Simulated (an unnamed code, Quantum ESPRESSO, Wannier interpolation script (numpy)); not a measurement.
**Mn3Sn: cost and accuracy of the Hall conductivities**

Aim: repeat the whole chain for Mn3Sn with tighter settings, and see what each step buys.

Program: the unnamed code. Level of theory: PBE, plane waves, spinors with spin–orbit coupling; Wannier interpolation. Results are calculated unless marked as measured.

This is a report of a sequence of runs, with most program output left out.

## 1. The structure

It takes space group P6_3/mmc (No. 194, hexagonal). The conventional cell has a = 5.670 Å, b = 5.670 Å, c = 4.530 Å, α = 90.00°, β = 90.00°, γ = 120.00°. Nearest to Mn lie 4 Sn at 2.79 to 2.84 Å and 8 Mn at 2.80 to 2.84 Å. Nearest to Sn lie 12 Mn at 2.79 to 2.84 Å. Farther neighbours are not listed.

Structure file:

```cif
data_structure
_symmetry_space_group_name_H-M 'P 1'
_symmetry_Int_Tables_number 1
_cell_length_a 5.6700
_cell_length_b 5.6700
_cell_length_c 4.5300
_cell_angle_alpha 90.000
_cell_angle_beta 90.000
_cell_angle_gamma 120.000
_cell_volume 126.12
loop_
_atom_site_label
_atom_site_type_symbol
_atom_site_fract_x
_atom_site_fract_y
_atom_site_fract_z
_atom_site_occupancy
Mn1 Mn 0.83300 0.66600 0.25000 1
Mn2 Mn 0.16700 0.83300 0.75000 1
Mn3 Mn 0.33400 0.16700 0.25000 1
Mn4 Mn 0.16700 0.33400 0.75000 1
Mn5 Mn 0.83300 0.16700 0.25000 1
Mn6 Mn 0.66600 0.83300 0.75000 1
Sn7 Sn 0.33333 0.66667 0.25000 1
Sn8 Sn 0.66667 0.33333 0.75000 1
```

The cell is taken from the Crystallography Open Database. 

## 2. The state with spin–orbit coupling, the unnamed code

Without spin–orbit coupling the Hall response sought here is lost, so the run uses two-component states. It also sets the energy scale for the windows of the Wannier step. With the coupling on, the direction of the moments lowers the symmetry and decides which components may be finite. A path through the zone is solved too, as a test for the model.

Starting order: inverse triangular B.

The input, input.yaml:

```yaml
crystal:
  lattice:
    - [5.67, 0.0, 0.0]
    - [-2.835, 4.9103640395, 0.0]
    - [0.0, 0.0, 4.53]
  atoms:
    - { symbol: Mn, position: [0.833, 0.666, 0.25], spin: 3.0, spin_axis: [1.0, 0.0, 0.0] }
    - { symbol: Mn, position: [0.167, 0.833, 0.75], spin: 3.0, spin_axis: [-0.50000003, 0.86602539, 0.0] }
    - { symbol: Mn, position: [0.334, 0.167, 0.25], spin: 3.0, spin_axis: [-0.50000003, -0.86602539, 0.0] }
    - { symbol: Mn, position: [0.167, 0.334, 0.75], spin: 3.0, spin_axis: [1.0, 0.0, 0.0] }
    - { symbol: Mn, position: [0.833, 0.167, 0.25], spin: 3.0, spin_axis: [-0.50000003, 0.86602539, 0.0] }
    - { symbol: Mn, position: [0.666, 0.833, 0.75], spin: 3.0, spin_axis: [-0.50000003, -0.86602539, 0.0] }
    - { symbol: Sn, position: [0.3333333333, 0.6666666667, 0.25] }
    - { symbol: Sn, position: [0.6666666667, 0.3333333333, 0.75] }
kpoints:
  mp_grid: { grid: [4, 4, 4] }
  band_path:
    path:
      - [0.0, 0.0, 0.0]
      - [0.5, 0.0, 0.0]
      - [0.3333333333, 0.3333333333, 0.0]
      - [0.0, 0.0, 0.0]
      - [0.0, 0.0, 0.5]
      - [0.5, 0.0, 0.5]
    npoints: 15
scf:
  occupations: { method: fermi_dirac, width: 0.05 }
  n_extra_bands: 76
  max_iter: 120
  lower_state_search: "off"
hamiltonian:
  xc: pbe
  pseudopotentials: { kind: nc_fr }
magnetization:
  noncollinear: true
  spin_orbit: true
basis:
  ecutwfc: 910.0
output:
  write_bands: true
  eigenvalues: true
checkpoint:
  write: ck
```

Command:

```bash
$ dft run input.yaml --threads 8 --pin off --max-ram 24576MiB --backend cpu --events-out ev --progress --plain --runs-dir out
```

Run time: 5.5 min. Hardware: 8 threads of Arm Neoverse V2, shared host; peak memory 9.5 GiB.

Read from the output:

```
Fermi energy  : 15.52 eV
magnetization : 0 μB
```

The run ends non-collinear, in the typed pattern.

The cutoff lies under the one recommended for these potentials, to save time; total energies need not be converged at it.

## 3. Overlaps and projections

The dense sums are done on a tight-binding model made from this coarse mesh. The frozen window covers the Fermi energy, where the model has to be best; the outer window reaches high to give the trial orbitals states to project on.

Trial orbitals: Mn 4s, Mn 4p, Mn 3d, Sn 5s and Sn 5p (124 spinor functions). The windows are counted from the Fermi energy of the run before: outer to 39.6 eV above it, frozen to 2.0 eV.

input.yaml, the sections that differ from step 2:

```yaml
kpoints:
  mp_grid: { grid: [4, 4, 4] }
checkpoint:
  read: ck
  post_process_only: true
output:
  wannier:
    kmesh: [3, 3, 3]
    projections:
      - { species: Mn, l: s, shell: 4 }
      - { species: Mn, l: p, shell: 4 }
      - { species: Mn, l: d, shell: 3 }
      - { species: Sn, l: s, shell: 5 }
      - { species: Sn, l: p, shell: 5 }
    seedname: w
    disentanglement:
      window: [4.83, 55.09]
      frozen_window: [4.83, 17.52]
      conv_tol: 1.0e-07
      mix: 0.5
    minimise: true
    stability_check: false
    conv_tol: 1.0e-05
    max_iter: 1500
    write_tb: true
    ahc: { kmesh: [9, 9, 9], sigma_tolerance_s_per_cm: 50.0 }
# crystal, scf, hamiltonian, magnetization, basis: as in step 2
```

Elapsed: 23 min, on 8 threads; peak memory 17 GiB.

This step gave:

```yaml
gauge_invariant_spread: 81.17 Å²
total_spread: 89.51 Å²
line_searches_of_the_spread: 830
subspace_iterations: 5190
```

## 4. Interpolation on dense meshes

The Berry curvature peaks sharply where spin–orbit coupling splits states near the Fermi energy, so the sum is repeated on finer meshes, and a temperature smooths the occupation step.

A script picks the subspace from the projections, lowers the spread by a short descent, and takes spin and orbital operators from the orthonormalised projections. Pairs of states closer than 0.02 eV are damped in the spin and orbital sums (the key broadening serves the optics alone). Meshes are rounded to multiples of the Wannier mesh, and the results are averaged over the point group, which imposes its zeros and equalities. The tops of the windows are set anew from the energies on the Wannier mesh. Vectors are given as (σ_yz, σ_zx, σ_xy). The axis is that of the majority spin, which the programs print as a positive magnetization (up less down electrons); the magnetic moment of electrons points against their spin, so papers that count along it give the other sign.

The input, berry.in:

```
seed = w
model = projections
fermi_energy = 15.51770
temperature = 300
threads = 8
electrons = 50
moments = 3.036 0.000 -0.000  -1.519 2.628 -0.000  -1.519 -2.628 0.000  3.036 -0.000 -0.000  -1.519 2.628 -0.000  -1.519 -2.628 0.000  0.000 0.000 0.000  0.000 -0.000 -0.000
meshes = 15 15 15  30 30 30  45 45 45
reduce_mesh = true
outer_window = 4.83 54.20
frozen_window = 4.83 17.52
subspace_iterations = 15
spread_steps = 150
start = atomic
broadening = 0.2
plane = -0.5 -0.5 -0.0  1 0 0  0 1 0
plane_points = 61
node_window = 0.2
node_mesh = 10
tight_binding_limit = true
bands_file = bands.tsv
path = 0 0 0  0.5 0 0  0.33333333 0.33333333 0  0 0 0  0 0 0.5  0.5 0 0.5
check_window = 1.5
```

Command:

```bash
$ python berry.py berry.in
```

Run time: 13 min. Hardware: 8 threads; peak memory 1.9 GiB.

Counting electrons on the dense mesh moves the Fermi energy by +32 meV from the typed one; the mesh and smearing of the self-consistent run and the miss of the model all enter. All sums of the script use the moved value.

The model follows the run's bands within 1.5 eV of the Fermi energy to 7.0 meV r.m.s. and 49 meV at worst, inside the 50 and 400 meV that were set as limits.

On the meshes from coarse to fine the Hall conductivity along the Hall vector at 300 K reads 180, 192 and 178 S/cm. The last step changes it by about 8 %.

T = 300 K, mesh [45, 45, 45]. The anomalous Hall conductivity, yz by shift of the Fermi energy, zero at the neutral filling:

| shift of the Fermi energy (eV) | anomalous Hall conductivity, yz (S/cm) |
| --- | --- |
| -1.50 | -281 |
| -1.40 | -192 |
| -1.30 | 117 |
| -1.20 | -175 |
| -1.10 | -29.4 |
| -1.00 | 46.3 |
| -0.90 | 203 |
| -0.80 | 104 |
| -0.65 | 304 |
| -0.55 | 272 |
| -0.45 | 299 |
| -0.35 | 386 |
| -0.25 | 350 |
| -0.15 | 175 |
| -0.05 | 276 |
| 0.00 | 178 |
| 0.05 | 163 |
| 0.15 | 228 |
| 0.25 | 202 |
| 0.35 | 182 |
| 0.45 | 108 |
| 0.55 | -256 |
| 0.65 | -138 |
| 0.80 | 216 |
| 0.90 | 160 |
| 1.00 | -77.4 |
| 1.10 | -346 |
| 1.20 | -767 |
| 1.30 | -812 |
| 1.40 | -342 |
| 1.50 | 32 |

## 5. SCF on spinors, the unnamed code

The chain is run anew with the cutoff, the self-consistent mesh and the top of the frozen window raised together, so their effects aren't told apart.

Starting order: inverse triangular B.

input.yaml, the sections that differ from step 3:

```yaml
kpoints:
  mp_grid: { grid: [4, 4, 5] }
  band_path:
    path:
      - [0.0, 0.0, 0.0]
      - [0.5, 0.0, 0.0]
      - [0.3333333333, 0.3333333333, 0.0]
      - [0.0, 0.0, 0.0]
      - [0.0, 0.0, 0.5]
      - [0.5, 0.0, 0.5]
    npoints: 15
basis:
  ecutwfc: 1040.0
output:
  write_bands: true
  eigenvalues: true
checkpoint:
  write: ck
# crystal, scf, hamiltonian, magnetization: as in step 3
```

Command:

```bash
$ dft run input.yaml --threads 8 --pin off --max-ram 24576MiB --backend cpu --events-out ev --progress --plain --runs-dir out
```

The job ended after 7.4 min (8 threads; peak memory 11 GiB).

This step gave:

- Fermi energy: 15.54 eV
- magnetization: 0 μB

The run ends non-collinear, in the typed pattern.

Against the run before, the free energy moves by -399 meV an atom.

## 6. Overlaps and projections

The Wannier step is made anew for this run.

Trial orbitals: Mn 4s, Mn 4p, Mn 3d, Sn 5s and Sn 5p (124 spinor functions). The windows are counted from the Fermi energy of the run before: outer to 39.6 eV above it, frozen to 3.0 eV.

input.yaml, the sections that differ from step 5:

```yaml
kpoints:
  mp_grid: { grid: [4, 4, 5] }
checkpoint:
  read: ck
  post_process_only: true
output:
  wannier:
    kmesh: [3, 3, 3]
    projections:
      - { species: Mn, l: s, shell: 4 }
      - { species: Mn, l: p, shell: 4 }
      - { species: Mn, l: d, shell: 3 }
      - { species: Sn, l: s, shell: 5 }
      - { species: Sn, l: p, shell: 5 }
    seedname: w
    disentanglement:
      window: [4.83, 55.11]
      frozen_window: [4.83, 18.54]
      conv_tol: 1.0e-07
      mix: 0.5
    minimise: true
    stability_check: false
    conv_tol: 1.0e-05
    max_iter: 1500
    write_tb: true
    ahc: { kmesh: [9, 9, 9], sigma_tolerance_s_per_cm: 50.0 }
# crystal, scf, hamiltonian, magnetization, basis: as in step 5
```

It took 25 min on 8 threads; peak memory 15 GiB.

The run was cut off at its time limit.

The step ended without the program's own results, at its time limit. The overlaps were written before that, so the next step builds its model from them.

## 7. Sums over the zone

The script again builds its own model from the overlaps and sums it.

The input, berry.in:

```
seed = w
model = projections
fermi_energy = 15.54021
temperature = 300
threads = 8
electrons = 50
moments = 3.033 0.000 -0.000  -1.517 2.626 0.000  -1.517 -2.626 0.000  3.033 0.000 -0.000  -1.517 2.626 0.000  -1.517 -2.626 0.000  0.000 -0.000 -0.000  0.000 -0.000 0.000
meshes = 12 12 12  24 24 24  39 39 39
reduce_mesh = true
outer_window = 4.83 54.14
frozen_window = 4.83 18.54
subspace_iterations = 15
spread_steps = 150
start = atomic
l_leaves_out = 7 8 9 10 11 12  # p shells of the metals
broadening = 0.05
plane = -0.5 -0.5 -0.0  1 0 0  0 1 0
plane_points = 61
node_window = 0.2
node_mesh = 10
tight_binding_limit = true
bands_file = bands.tsv
path = 0 0 0  0.5 0 0  0.33333333 0.33333333 0  0 0 0  0 0 0.5  0.5 0 0.5
check_window = 1.5
```

Command:

```bash
$ python berry.py berry.in
```

It took 10 min on 8 threads; peak memory 1.9 GiB; 37 min of CPU time.

The model follows the run's bands within 1.5 eV of the Fermi energy to 6.6 meV r.m.s. and 41 meV at worst, inside the 50 and 400 meV that were set as limits.

On the meshes from coarse to fine the Hall conductivity along the Hall vector at 300 K reads 126, 172 and 170 S/cm. The last step changes it by about 1 %.

## 8. Trends

| run | Hall conductivity along the Hall vector (S/cm) | miss along the path near the Fermi energy, r.m.s. (eV) | core-minutes |
| --- | --- | --- | --- |
| 910 eV, SCF 4×4×4, Wannier 3×3×3 | 178 | 0.00703 | 330 |
| 1040 eV, SCF 4×4×5, Wannier 3×3×3 | 170 | 0.00662 | 341 |

The runs together. Table of anomalous Hall conductivity by shift of the Fermi energy, zero at the neutral filling:

| shift of the Fermi energy (eV) | 910 eV, SCF 4×4×4, Wannier 3×3×3 (S/cm) | 1040 eV, SCF 4×4×5, Wannier 3×3×3 (S/cm) |
| --- | --- | --- |
| -1.50 | -281 | -200 |
| -1.40 | -192 | -25.6 |
| -1.30 | 117 | 67.1 |
| -1.20 | -175 | -165 |
| -1.10 | -29.4 | 18.3 |
| -1.00 | 46.3 | 78.6 |
| -0.90 | 203 | 226 |
| -0.80 | 104 | 73.1 |
| -0.65 | 304 | 336 |
| -0.55 | 272 | 349 |
| -0.45 | 299 | 223 |
| -0.35 | 386 | 434 |
| -0.25 | 350 | 420 |
| -0.15 | 175 | 195 |
| -0.05 | 276 | 284 |
| 0.00 | 178 | 170 |
| 0.05 | 163 | 144 |
| 0.15 | 228 | 200 |
| 0.25 | 202 | 235 |
| 0.35 | 182 | 277 |
| 0.45 | 108 | 140 |
| 0.55 | -256 | -270 |
| 0.65 | -138 | -160 |
| 0.80 | 216 | 385 |
| 0.90 | 160 | 148 |
| 1.00 | -77.4 | -60.3 |
| 1.10 | -346 | -174 |
| 1.20 | -767 | -722 |
| 1.30 | -812 | -848 |
| 1.40 | -342 | -228 |
| 1.50 | 32 | -163 |

## 9. Outcome

| Item | Value |
| --- | --- |
| Hall conductivity along the Hall vector, 910 eV, SCF 4×4×4, Wannier 3×3×3 | 178 S/cm |
| Hall conductivity along the Hall vector, 1040 eV, SCF 4×4×5, Wannier 3×3×3 | 170 S/cm |

In words: From the first to the last of the runs compared the Hall conductivity along the Hall vector goes from 178 to 170 S/cm, at 1.0 times the cost; the last two runs differ by about 8, less than the last mesh step of their own sums (14), so at the Fermi energy no effect of these settings is shown. The key l_leaves_out is set in some of the runs alone, so the orbital Hall values in their logs rest on different operators. Even the last cutoff lies under the one recommended for the potentials. The net moment goes 0.00 → 0.00 μB, and the miss along the path 7.0 → 6.6 meV. Only the intrinsic part is computed; wherever there are carriers, scattering adds side-jump and skew parts of either sign. The typed magnetic state was kept; it was not shown to be the lowest, and a real sample may order otherwise.

[Logs and program files are shortened in this print: banners, set-up blocks, solver, clock and traceback lines can be left out without a mark of their own.]

[Logs are printed without paths, hosts, clocks, repeated set-up lines and the standing remarks that a program may print on its own settings, such as how far it seeks lower states.]

[Hosts, paths, dates, database ids (printed as entryN), source tags and the programs' standing remarks are cut or masked in the printed files.]

[Where a cell is said to come from a database of computed structures, the database is the Materials Project.]

[Lattice constants of own cells that a recipe calls measured were typed without a cited source.]

[This study's Quantum ESPRESSO runs used version 7.5.]
